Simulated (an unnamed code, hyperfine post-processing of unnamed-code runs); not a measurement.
# From spin density to shift: 7Li in LiCrP2O7

A spin-polarised calculation (DFT, PBEsol+U, plane-wave PAW, default files (PAW set soft_2), collinear spin, scalar-relativistic; the unnamed code) with all Cr moments parallel (S = 1.5 each) puts a spin density ρ↑ − ρ↓ of 0.005315 e/Å³, counted along the moments, at one Li nucleus (1 Cr through links of 95 to 98° (2)). Take g = 2, spin-only moments and Θ = 0 K (a pure Curie law); γ/2π of 7Li is 16.5483 MHz/T.

**Task.** Find the contact field, the hyperfine constant and the contact shift at 330 K and 270 K, supposing that the crystal is a paramagnet with these local moments at both.

1. A spin density ρ_s carries a moment density μB ρ_s, and the contact field is B_c = (2μ₀/3) μB ρ_s. For 1 e/Å³ that is 7.769 T, so B_c = 0.04129 T.

2. With H = A S·I summed over the ions, A = γB_c/(2πS) = 16.5483 × 0.04129 / 1.5 = 0.456 MHz.

3. In a field B0 the paramagnet reaches only a fraction of saturation, M/M_sat = g μB (S + 1) B0 / [3 k_B (T − Θ)]. At 330 K this is 3.3925e-03 per tesla, or 2.39 % at 7.05 T.

4. The shift is that fraction of B_c over B0, so B0 drops out: δ = 0.04129 × 3.3925e-03 × 10⁶ = 140 ppm at 330 K.

5. At 270 K it scales by (330 − Θ)/(270 − Θ) = 1.222, to 171 ppm.

6. The sign says that the spin at the nucleus is parallel to the Cr moments, as where half-filled orbitals delocalise onto the site. Over this level and the 2 others of the session's ladder with the same moment and an open gap (any hybrids aside), the field runs from 0.0396 to 0.0437 T. Orbital and pseudocontact parts are not included.

Cost of the run (unnamed code, SCF and fields at the nuclei, PBEsol+U, spin-polarised, LiCrP2O7, 22 atoms, k-mesh 4×4×4, cutoff 420 eV): 29 s of wall time on 8 threads of Arm Neoverse V2, shared host.

[Hosts, paths, dates, database ids (printed as entryN), source tags and the programs' standing remarks are cut or masked in the printed files.]
